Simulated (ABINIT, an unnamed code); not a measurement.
# H (I4/mmm): elastic constants by linear response, part 3 of 3

Wanted: the second derivatives of the energy of H (I4/mmm) by strain, field and displacement.

ABINIT 10.8.3; DFT LDA, scalar-relativistic, plane waves, PseudoDojo norm-conserving pseudopotentials.

So far. Step 5 (Zone-centre response): The acoustic modes at Γ come out as far as 0.3 cm⁻¹ from zero, where they should vanish, a small numerical error; the Born charges miss their sum rule by 4.2e-6 e, which is good. Step 6 (Modes with the sum rule): The rule moves no optical mode by more than 0.1 cm⁻¹.

**8. Finite strains in the unnamed code**

Finite strains of the cell give the same constants by another road.

This step: DFT LDA, scalar-relativistic, plane waves, PseudoDojo norm-conserving pseudopotentials (unnamed code).

input.yaml reads:

```yaml
crystal:
  lattice:
    - [-1.4077289815, 1.4077289815, 1.9306998992]
    - [1.4077289815, -1.4077289815, 1.9306998992]
    - [1.4077289815, 1.4077289815, -1.9306998992]
  atoms:
    - { symbol: H, position: [0.9002742729, 0.9002742729, 0.0] }
    - { symbol: H, position: [0.0997257271, 0.0997257271, 0.0] }
kpoints:
  mp_grid: { grid: [12, 12, 12] }
hamiltonian:
  xc: lda
  pseudopotentials: { kind: nc, accuracy: standard }
scf:
  occupations: { method: fixed }
output:
  forces: true
  stress: true
  eigenvalues: true
basis:
  ecutwfc: 843.553
elastic:
  mode: relaxed_ion
```

Launch:

```sh
> dft run input.yaml --threads 2 --pin off --max-ram 4096MiB --backend cpu --events-out ev --progress --plain --runs-dir out
```

Numbers of over 12 decimals in the logs are rounded to 6 here.

What it wrote:

```text
Warning: basis.ecutwfc = 843.553 eV is below the records' recommended 1006.821291 eV, and the density's cutoff is lower with it unless basis.ecutrho_ratio is high enough to keep the records' density cutoff: compare with a run at a higher cutoff
Engine: dft, aarch64-unknown-linux-gnu
Pseudopotentials: kind: nc
Pseudopotential: H, nc, valence charge 1, recommended cutoff 1006.821291 eV (normal), H.nc.paw (PseudoDojo's, or run here from an input of PseudoDojo's; its table is named by hamiltonian.pseudopotentials.accuracy)
Functional definition: SPW92
  exchange = slater_x
  correlation = pw_c
Crystal: 2 atoms, lattice volume = 15.304 Å³
Basis set: ecut = 843.553 eV, 869 PW (Γ)
Bands: 5, of which v1, the nominal top of the filled ones, is band 1 counted from 1 (0 counted from 0)
Symmetry: 16 space group operations
Space group: I4/mmm (ITA 139), of the structure as read, at distance tolerance 2.5e-5 Å
k-points: 163 of 1728
Non-local potential: H, projectors of the file, l = 0: 2, l = 1: 1
Initial density: superposition of atomic densities (chi_scale 0.1, normalization cell)
Initial wavefunctions: pseudopotential atomic-orbital guess
Functional: x = slater, c = lda
SCF iter   1: F=—  HF=-31.557260 eV  |F-HF|=—  |Δ(HF+E_count)|=         —  Δρ=1.06e-1  dr2=1.25e0  ethr=3.10e-3  ⟨swp⟩=3.9  Hψ=6574  notcnv=0  defer=250
preconditioner: auto → none  [insulator: Δε(μ)=8.658 eV  Ē_g=19.723 eV  n_scr=0 (ndim 8)  ℏωp=13.4 eV  f_vac=0.000  ε∞_Penn≈1.5]
SCF iter   2: F=—  HF=-31.134382 eV  |F-HF|=—  |Δ(HF+E_count)|=   4.23e-1  Δρ=3.93e-2  dr2=1.75e-1  ethr=3.10e-3  ⟨swp⟩=3.2  Hψ=2640  notcnv=0  defer=319
SCF iter   3: F=—  HF=-31.064394 eV  |F-HF|=—  |Δ(HF+E_count)|=   7.00e-2  Δρ=1.20e-3  dr2=8.72e-5  ethr=3.10e-3  ⟨swp⟩=2.9  Hψ=1366  notcnv=0  defer=320
SCF iter   4: F=—  HF=-31.064387 eV  |F-HF|=—  |Δ(HF+E_count)|=   7.19e-6  Δρ=1.47e-4  dr2=2.85e-6  ethr=4.36e-6  ⟨swp⟩=2.6  Hψ=1228  notcnv=0  defer=323
SCF iter   5: F=—  HF=-31.064388 eV  |F-HF|=—  |Δ(HF+E_count)|=   5.81e-7  Δρ=1.06e-5  dr2=1.06e-8  ethr=1.43e-7  ⟨swp⟩=1.6  Hψ=920  notcnv=0  defer=89
SCF iter   6: F=—  HF=-31.064388 eV  |F-HF|=—  |Δ(HF+E_count)|=  2.20e-10  Δρ=1.26e-6  dr2=9.72e-11  ethr=5.28e-10  ⟨swp⟩=1.7  Hψ=925  notcnv=0  defer=9
SCF iter   7: F=—  HF=-31.064388 eV  |F-HF|=—  |Δ(HF+E_count)|=  8.58e-12  Δρ=1.60e-7  dr2=2.87e-12  ethr=4.86e-12  ⟨swp⟩=1.7  Hψ=931  notcnv=0  defer=9
SCF iter   8: F=-31.064388 eV  HF=-31.064388 eV  |F-HF|=2.13e-14  |Δ(HF+E_count)|=  1.02e-12  Δρ=2.25e-8  dr2=5.17e-14  ethr=1.00e-12  ⟨swp⟩=5.9  Hψ=3987  notcnv=0
SCF 1 converged in 8 iterations: F = -31.064388 eV  dr2 = 5.17e-14
relax step   1: F+E_penalty+E_count = -31.06438786 eV  Δ(F+E_penalty+E_count) = +0.000e0 eV  max|allowed force component| = 4.304e-4 eV/Å  Δτ_max = 0.0000 Å  (8 SCF iters, accepted)
Initial density: handed on by an earlier stage of this run
Initial wavefunctions: pseudopotential atomic-orbital guess (no wavefunctions were taken with the density)
iter 1 solved again at ethr=9.85e-8 eV; its pass at ethr=3.10e-3 eV (dr2=1.97e-6 eV) is discarded
SCF iter   1: F=—  HF=-31.064388 eV  |F-HF|=—  |Δ(HF+E_count)|=         —  Δρ=5.44e-6  dr2=2.37e-9  ethr=9.85e-8  ⟨swp⟩=2.2  Hψ=8764  notcnv=0  defer=295
preconditioner: auto → none  [insulator: Δε(μ)=7.193 eV  Ē_g=18.678 eV  n_scr=0 (ndim 8)  ℏωp=13.4 eV  f_vac=0.000  ε∞_Penn≈1.5]
SCF iter   2: F=—  HF=-31.064388 eV  |F-HF|=—  |Δ(HF+E_count)|=   7.48e-9  Δρ=2.12e-6  dr2=3.38e-10  ethr=1.18e-10  ⟨swp⟩=1.8  Hψ=943  notcnv=0  defer=34
SCF iter   3: F=—  HF=-31.064388 eV  |F-HF|=—  |Δ(HF+E_count)|=  1.11e-10  Δρ=1.53e-7  dr2=1.22e-12  ethr=1.69e-11  ⟨swp⟩=1.6  Hψ=916  notcnv=0  defer=34
SCF iter   4: F=-31.064388 eV  HF=-31.064388 eV  |F-HF|=7.11e-15  |Δ(HF+E_count)|=  5.40e-13  Δρ=1.92e-8  dr2=1.89e-14  ethr=1.00e-12  ⟨swp⟩=4.1  Hψ=1642  notcnv=0
SCF 2 converged in 4 iterations: F = -31.064388 eV  dr2 = 1.89e-14
relax step   2: F+E_penalty+E_count = -31.06438786 eV  Δ(F+E_penalty+E_count) = -2.995e-9 eV  max|allowed force component| = 2.333e-5 eV/Å  Δτ_max = 0.0000 Å  (4 SCF iters, accepted)
iter 1 solved again at ethr=1.05e-7 eV; its pass at ethr=3.10e-3 eV (dr2=2.11e-6 eV) is discarded
SCF iter   1: F=—  HF=-31.064388 eV  |F-HF|=—  |Δ(HF+E_count)|=         —  Δρ=2.42e-7  dr2=2.16e-12  ethr=1.05e-7  ⟨swp⟩=2.2  Hψ=8759  notcnv=0  defer=295
eigensolver tolerance schedule: the retry pair's looser diagonalisation over-reported the residual by 977971.08 of it (diagonalisation noise at an unbounded share of the residual, at the tolerance the schedule requests for it); recorded, not acted on — ethr = c·dr2/N_el stays at c = 1.0e-1
preconditioner: auto → none  [insulator: Δε(μ)=7.192 eV  Ē_g=18.678 eV  n_scr=0 (ndim 8)  ℏωp=13.4 eV  f_vac=0.000  ε∞_Penn≈1.5]
SCF iter   2: F=—  HF=-31.064388 eV  |F-HF|=—  |Δ(HF+E_count)|=   1.92e-8  Δρ=1.28e-7  dr2=6.08e-13  ethr=1.08e-13 (applied; sched 1.00e-12)  ⟨swp⟩=3.4  Hψ=1200  notcnv=0  defer=34
SCF iter   3: F=—  HF=-31.064388 eV  |F-HF|=—  |Δ(HF+E_count)|=  2.27e-13  Δρ=8.60e-8  dr2=2.75e-13  ethr=3.04e-14 (applied; sched 1.00e-12)  ⟨swp⟩=1.0  Hψ=815  notcnv=0  defer=34
SCF iter   4: F=-31.064388 eV  HF=-31.064388 eV  |F-HF|=2.13e-14  |Δ(HF+E_count)|=  1.42e-13  Δρ=2.13e-8  dr2=1.71e-14  ethr=1.00e-12  ⟨swp⟩=4.3  Hψ=4429  notcnv=0
SCF 3 converged in 4 iterations: F = -31.064388 eV  dr2 = 1.71e-14
Crystal: 2 atoms, lattice volume = 15.243 Å³
Symmetry: 8 space group operations
k-points: 280 of 1728
iter 1 solved again at ethr=4.69e-6 eV; its pass at ethr=3.10e-3 eV (dr2=9.39e-5 eV) is discarded
SCF iter   1: F=—  HF=-31.064395 eV  |F-HF|=—  |Δ(HF+E_count)|=         —  Δρ=9.34e-4  dr2=7.33e-5  ethr=4.69e-6  ⟨swp⟩=2.2  Hψ=14775  notcnv=0  defer=510
preconditioner: auto → none  [insulator: Δε(μ)=7.165 eV  Ē_g=18.701 eV  n_scr=0 (ndim 8)  ℏωp=13.5 eV  f_vac=0.000  ε∞_Penn≈1.5]
SCF iter   2: F=—  HF=-31.064381 eV  |F-HF|=—  |Δ(HF+E_count)|=   1.40e-5  Δρ=3.96e-4  dr2=1.27e-5  ethr=3.67e-6  ⟨swp⟩=1.0  Hψ=1400  notcnv=0  defer=72
SCF iter   3: F=—  HF=-31.064379 eV  |F-HF|=—  |Δ(HF+E_count)|=   1.55e-6  Δρ=3.21e-5  dr2=9.18e-8  ethr=6.34e-7  ⟨swp⟩=1.1  Hψ=1442  notcnv=0
SCF iter   4: F=—  HF=-31.064379 eV  |F-HF|=—  |Δ(HF+E_count)|=   1.72e-7  Δρ=1.54e-6  dr2=1.38e-10  ethr=4.59e-9  ⟨swp⟩=1.5  Hψ=1548  notcnv=0
SCF iter   5: F=—  HF=-31.064379 eV  |F-HF|=—  |Δ(HF+E_count)|=  3.15e-11  Δρ=8.93e-8  dr2=4.64e-13  ethr=6.92e-12  ⟨swp⟩=1.8  Hψ=1636  notcnv=0
SCF iter   6: F=-31.064379 eV  HF=-31.064379 eV  |F-HF|=3.55e-15  |Δ(HF+E_count)|=  1.85e-13  Δρ=3.57e-9  dr2=8.71e-16  ethr=1.00e-12  ⟨swp⟩=4.0  Hψ=2812  notcnv=0
[...]
SCF iter   1: F=—  HF=-31.064378 eV  |F-HF|=—  |Δ(HF+E_count)|=         —  Δρ=4.75e-4  dr2=1.79e-5  ethr=1.01e-6  ⟨swp⟩=2.3  Hψ=14976  notcnv=0  defer=518
SCF iter   2: F=—  HF=-31.064382 eV  |F-HF|=—  |Δ(HF+E_count)|=   3.40e-6  Δρ=2.41e-4  dr2=4.68e-6  ethr=8.97e-7  ⟨swp⟩=1.0  Hψ=1400  notcnv=0  defer=30
SCF iter   3: F=—  HF=-31.064383 eV  |F-HF|=—  |Δ(HF+E_count)|=   1.21e-6  Δρ=9.79e-7  dr2=4.12e-11  ethr=2.34e-7  ⟨swp⟩=1.0  Hψ=1400  notcnv=0
SCF iter   4: F=—  HF=-31.064383 eV  |F-HF|=—  |Δ(HF+E_count)|=   8.95e-8  Δρ=6.87e-8  dr2=4.61e-13  ethr=1.00e-12  ⟨swp⟩=5.7  Hψ=3281  notcnv=0
SCF iter   5: F=-31.064383 eV  HF=-31.064383 eV  |F-HF|=1.42e-14  |Δ(HF+E_count)|=  3.45e-13  Δρ=8.75e-9  dr2=3.32e-15  ethr=1.00e-12  ⟨swp⟩=3.7  Hψ=2723  notcnv=0
SCF 57 converged in 5 iterations: F = -31.064383 eV  dr2 = 3.32e-15
relax step   1: F+E_penalty+E_count = -31.06438282 eV  Δ(F+E_penalty+E_count) = +0.000e0 eV  max|allowed force component| = 4.023e-5 eV/Å  Δτ_max = 0.0000 Å  (5 SCF iters, accepted)
iter 1 solved again at ethr=1.00e-12 eV; its pass at ethr=3.10e-3 eV (dr2=3.83e-15 eV) is discarded
SCF iter   1: F=—  HF=-31.064383 eV  |F-HF|=—  |Δ(HF+E_count)|=         —  Δρ=8.74e-9  dr2=3.31e-15  ethr=1.00e-12  ⟨swp⟩=1.0  Hψ=12936  notcnv=0
SCF iter   2: F=-31.064383 eV  HF=-31.064383 eV  |F-HF|=7.11e-15  |Δ(HF+E_count)|=  1.42e-14  Δρ=4.36e-9  dr2=7.38e-16  ethr=1.00e-12  ⟨swp⟩=3.1  Hψ=2538  notcnv=0
SCF 58 converged in 2 iterations: F = -31.064383 eV  dr2 = 7.38e-16
SCF converged after 4 iterations
Free energy (F): -31.064388 eV
Harris-Foulkes:  -31.064388 eV  (|F-HF|=2.13e-14)
Internal energy: -31.064388 eV  (E = F + TS)
E sigma→0 (E₀):  -31.064388 eV
Fermi energy:    -6.130921 eV
--- Per-component energies (eV) ---
  E_band       = -15.717881
  E_kinetic    = 28.971363
  E_local      = -30.629503  (includes V_loc(G=0)·N_el)
  E_nonlocal   = -4.984672
  E_hartree    = 7.133831
  E_xc         = -17.874122
  E_vxc        = -23.342732  (∫ρ·V_xc dr)
  E_ewald      = -13.681285
  E_smearing   = -0.000000  (= −TS)
  E_closure    = 0.000000  (closes the sum)
  Σ components = -31.064388   (vs F -31.064388, Δ=0.00e0)
--- Forces (eV/Å), atoms counted from 1 ---
  atom   1  H     -0.00000000    -0.00000000     0.00002342
  atom   2  H      0.00000000    -0.00000000    -0.00002342
  max |Σ_I F_I| component: 6.07e-18 eV/Å
--- Stress (GPa, compression-positive) ---
        0.005400      -0.000000      -0.000000
       -0.000000       0.005400       0.000000
       -0.000000       0.000000       0.003149
  P = ⅓ Tr σ = 0.0046 GPa (0.046 kbar)
--- Band table (eV; the first three rows and the last of 163) ---
  k-point 0: bands = ["-10.9589", "10.4605", "12.9908", "21.3201", "21.3201"]
  k-point 1: bands = ["-10.7648", "9.8809", "12.4131", "19.7617", "20.8348"]
  k-point 2: bands = ["-10.1984", "8.5625", "11.1729", "17.6537", "18.5408"]
  k-point 162: bands = ["-6.1309", "1.5746", "9.5164", "12.2701", "12.2701"]
--- Elastic constants: 4 strain directions × 4 members + reference (group order 16) ---
  dense FFT box of the reference and of every strained cell: 27×27×27
  strains applied: 11, 33, 23, 12; error gains: componentwise 1.00 (the most a stress slope's error grows in a printed constant), spectral 1.41 (1 for all six strains in a standard setting)
  reference relaxed by the batch: 2 steps; max|allowed force component| 4.30e-4 eV/Å at the deck's positions, 2.33e-5 at the last accepted step, 2.34e-5 by the solve of record
  largest displacement 6.6e-6 Å; the constants are those of the deck's cell at these positions:
  atoms:
    - { symbol: H, position: [0.900276, 0.900276, 0] }
    - { symbol: H, position: [0.099724, 0.099724, 0] }
  C = ∂σ_k/∂η_j (tension-positive GPa; Voigt order 11 22 33 23 13 12):
        12.143      0.360      3.779      0.000     -0.000      0.000
         0.360     12.143      3.779      0.000     -0.000      0.000
         3.829      3.829     10.061     -0.000     -0.000     -0.000
         0.000     -0.000     -0.000      6.080     -0.000     -0.000
        -0.000      0.000      0.000     -0.000      6.080     -0.000
        -0.000      0.000      0.000      0.000      0.000      2.775
  reference stress σ⁰ (GPa):     -0.005     -0.005     -0.003     -0.000      0.000      0.000
  C* (energy form; C + prestress term) asymmetry max|C*_kj − C*_jk| = 5.207e-2 GPa — a small one proves nothing (zero by symmetry where the batch's group is 432, −43m or m−3m); a large one is finite-difference/SCF noise where every solve meets its electron count
  moduli (Voigt/Reuss/Hill, GPa): K = 5.59/5.56/5.58   G = 4.75/4.15/4.45   E = 10.54   ν = 0.185
  mechanically stable: yes (min eigenvalue of sym C = 2.77 GPa)
  the stresses are not corrected for the forces that the relaxations left standing (`elastic.f_tol`)
  strain η (Voigt 11):  stress-route row diagonal C_11 = 12.14 GPa, energy-path curvature d²(F+E_count+ΔE)/dδ²/Ω₀ = 12.19 GPa
    cells at ±δ against ±2δ: C11 12.14 and 12.12 GPa, apart by 0.12 % of the column's largest entry
         δ    σ_11 (GPa)             F (eV)   n_scf  n_hpsi   n_pw
    -4.000e-3      -0.0555         -31.0643793       2   18303    879   relax 2 steps, max|allowed force component| 1.50e-7 eV/Å
    -2.000e-3      -0.0302         -31.0643867       2   18335    881   relax 2 steps, max|allowed force component| 7.83e-6 eV/Å
     2.000e-3       0.0183         -31.0643879       2   18234    891   relax 2 steps, max|allowed force component| 2.87e-6 eV/Å
     4.000e-3       0.0415         -31.0643838       2   18231    891   relax 2 steps, max|allowed force component| 8.27e-6 eV/Å
  strain η (Voigt 33):  stress-route row diagonal C_33 = 10.06 GPa, energy-path curvature d²(F+E_count+ΔE)/dδ²/Ω₀ = 10.03 GPa
    cells at ±δ against ±2δ: C33 10.05 and 10.02 GPa, apart by 0.32 % of the column's largest entry
         δ    σ_33 (GPa)             F (eV)   n_scf  n_hpsi   n_pw
    -4.000e-3      -0.0439         -31.0643826       2   10650    873   relax 4 steps, max|allowed force component| 4.09e-7 eV/Å
    -2.000e-3      -0.0237         -31.0643868       2   10695    877   relax 3 steps, max|allowed force component| 1.37e-5 eV/Å
     2.000e-3       0.0165         -31.0643845       2   10751    885   relax 3 steps, max|allowed force component| 1.18e-5 eV/Å
     4.000e-3       0.0362         -31.0643791       2   10837    889   relax 3 steps, max|allowed force component| 4.44e-5 eV/Å
  strain η (Voigt 23):  stress-route row diagonal C_44 = 6.08 GPa, energy-path curvature d²(F+E_count+ΔE)/dδ²/Ω₀ = 5.93 GPa
    cells at ±δ against ±2δ: C44 6.02 and 5.84 GPa, apart by 2.95 % of the column's largest entry
         δ    σ_23 (GPa)             F (eV)   n_scf  n_hpsi   n_pw
    -4.000e-3      -0.0234         -31.0643826       2   30974    882   relax 4 steps, max|allowed force component| 4.88e-5 eV/Å
    -2.000e-3      -0.0120         -31.0643856       2   30927    882   relax 3 steps, max|allowed force component| 4.26e-5 eV/Å
     2.000e-3       0.0120         -31.0643856       2   30927    882   relax 3 steps, max|allowed force component| 4.26e-5 eV/Å
     4.000e-3       0.0234         -31.0643826       2   31008    882   relax 4 steps, max|allowed force component| 4.88e-5 eV/Å
  strain η (Voigt 12):  stress-route row diagonal C_66 = 2.77 GPa, energy-path curvature d²(F+E_count+ΔE)/dδ²/Ω₀ = 2.82 GPa
    cells at ±δ against ±2δ: C66 2.79 and 2.83 GPa, apart by 1.62 % of the column's largest entry
         δ    σ_12 (GPa)             F (eV)   n_scf  n_hpsi   n_pw
    -4.000e-3      -0.0113         -31.0643828       2   18268    885   relax 1 steps, max|allowed force component| 4.02e-5 eV/Å
    -2.000e-3      -0.0056         -31.0643836       2   18368    881   relax 1 steps, max|allowed force component| 2.71e-5 eV/Å
     2.000e-3       0.0056         -31.0643836       2   18267    881   relax 1 steps, max|allowed force component| 2.71e-5 eV/Å
     4.000e-3       0.0113         -31.0643828       2   18270    885   relax 1 steps, max|allowed force component| 4.02e-5 eV/Å
```

It took 1.9 min on 2 threads of Arm Neoverse N1, shared host; peak memory 0.36 GiB; 3.7 min of CPU time.

This step gave:

| Property | Result |
| --- | --- |
| pressure | 0.004650 GPa |

The Voigt bulk modulus by finite strains is 5.587 GPa.

**9. The two compared**

The two runs side by side. Further quantities:

```csv
quantity,ABINIT,unnamed code
C11 (GPa),14.07,12.14
C12 (GPa),0.77,0.36
C13 (GPa),4.47,3.78
C22 (GPa),14.07,12.14
C23 (GPa),4.47,3.78
C33 (GPa),12.07,10.06
C44 (GPa),6.5,6.08
C55 (GPa),6.5,6.08
C66 (GPa),3.26,2.77
```

**10. Outcome**

| Quantity | Value |
| --- | --- |
| space group after relaxation | I4/mmm |
| volume per atom | 7.65 Å³ |
| highest optical zone-centre mode (no LO-TO term) | 4075 cm⁻¹ |
| lowest optical zone-centre mode | 215.5 cm⁻¹ |
| mean high-frequency dielectric constant | 2.01 |
| imaginary optical modes at the zone centre (no q mesh in this session) | none |

The stiffness from the strain response is not confirmed: its largest constant differs from that of finite strains by 14 % of its own size. Second strain derivatives feel the plane waves at the cutoff, so a narrow ecutsm at a modest cutoff spoils them while phonons stay sound. By finite strains the bulk modulus in this cell is 5.587 GPa. At the LDA level the optical modes of H (I4/mmm) at the zone centre run from 216 to 4075 cm⁻¹. These are harmonic frequencies at zero temperature: anharmonic shifts and linewidths and thermal expansion are left out. The unnamed code warns that the cutoff lies 16 % under the one recommended for these files. The structure comes from a database by way of an earlier relaxation and need not be the phase that is stable at ambient conditions.

[Host names and launcher messages were left out of these logs when they were recorded.]

[Logs are printed without paths, hosts, clocks, repeated set-up lines and the standing remarks that a program may print on its own settings, such as how far it seeks lower states.]

[Hosts, paths, dates, database ids (printed as entryN), source tags and the programs' standing remarks are cut or masked in the printed files.]
